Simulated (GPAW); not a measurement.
Two runs on PbO (P4/nmm).

The database entry behind the starting cell differs from later determinations by our own check (c about 1 % long), so it need not match the best structure at ambient conditions.

The structure is tetragonal, space group P4/nmm (No. 129). The conventional cell has a = 3.960 Å, b = 3.960 Å, c = 5.070 Å, α = 90.00°, β = 90.00°, γ = 90.00°. Pb has 4 O at 2.32 Å nearest. Nearest to O lie 4 Pb at 2.32 Å. Farther neighbours and most contacts between anions are not listed.

```xyz
4
Lattice="3.9600 0.0000 0.0000 0.0000 3.9600 0.0000 0.0000 0.0000 5.0700" Properties=species:S:1:pos:R:3 pbc="T T T"
Pb    0.0000    1.9800    1.2093
Pb    1.9800    0.0000    3.8607
O     0.0000    0.0000    0.0000
O     1.9800    1.9800    0.0000
```

The cell and positions come from the Crystallography Open Database and are kept as given unless a step says otherwise. Spin-orbit coupling is left out unless a run names it.

The first (GPAW, G0W0 on PBE, PAW, 4×4×4 mesh, 252 bands, screening to 125 eV, Godby-Needs plasmon pole) moved the gap on the mesh from 1.10 eV to 1.35 eV.

**Question.** What gap does the second give (GPAW, G0W0 with rALDA vertex on PBE, PAW, 4×4×4 mesh, 117 bands, screening to 75 eV, Godby-Needs plasmon pole)?

1.40 eV, that is +0.05 eV from the first. 

These stock PAW sets were not made for GW.

In the G0W0 with rALDA vertex run levels were corrected at 2 k points alone, so a gap called «on the mesh» is the least over those, and an edge elsewhere would be missed.

Wall times in the study that this comes from, which may hold more runs than are used here (GPAW, PBE, PbO, 4 atoms, k-mesh 4×4×4, cutoff 600 eV), all on 4 MPI ranks of Arm Neoverse V1, shared host:

| run | bands | screening cutoff | frequencies | wall time |
| --- | --- | --- | --- | --- |
| states at fixed density | 262 | – | – | 97 s |
| GW | 252 | 125 eV | plasmon pole | 20 min |
| GW | 117 | 75 eV | plasmon pole | 4.8 min |

Each time is that of one step. Some steps read the files of earlier runs, which need not all be listed here.

[Paths, hosts, dates, memory and timing lines, banners, echoed tables and standing remarks are left out of the program output.]

[Logs are printed without paths, hosts, clocks, repeated set-up lines and the standing remarks that a program may print on its own settings, such as how far it seeks lower states.]

[Runs of the session that timed out or met a known fault of the program may be left out.]

[Hosts, paths, dates, database ids (printed as entryN), source tags and the programs' standing remarks are cut or masked in the printed files.]
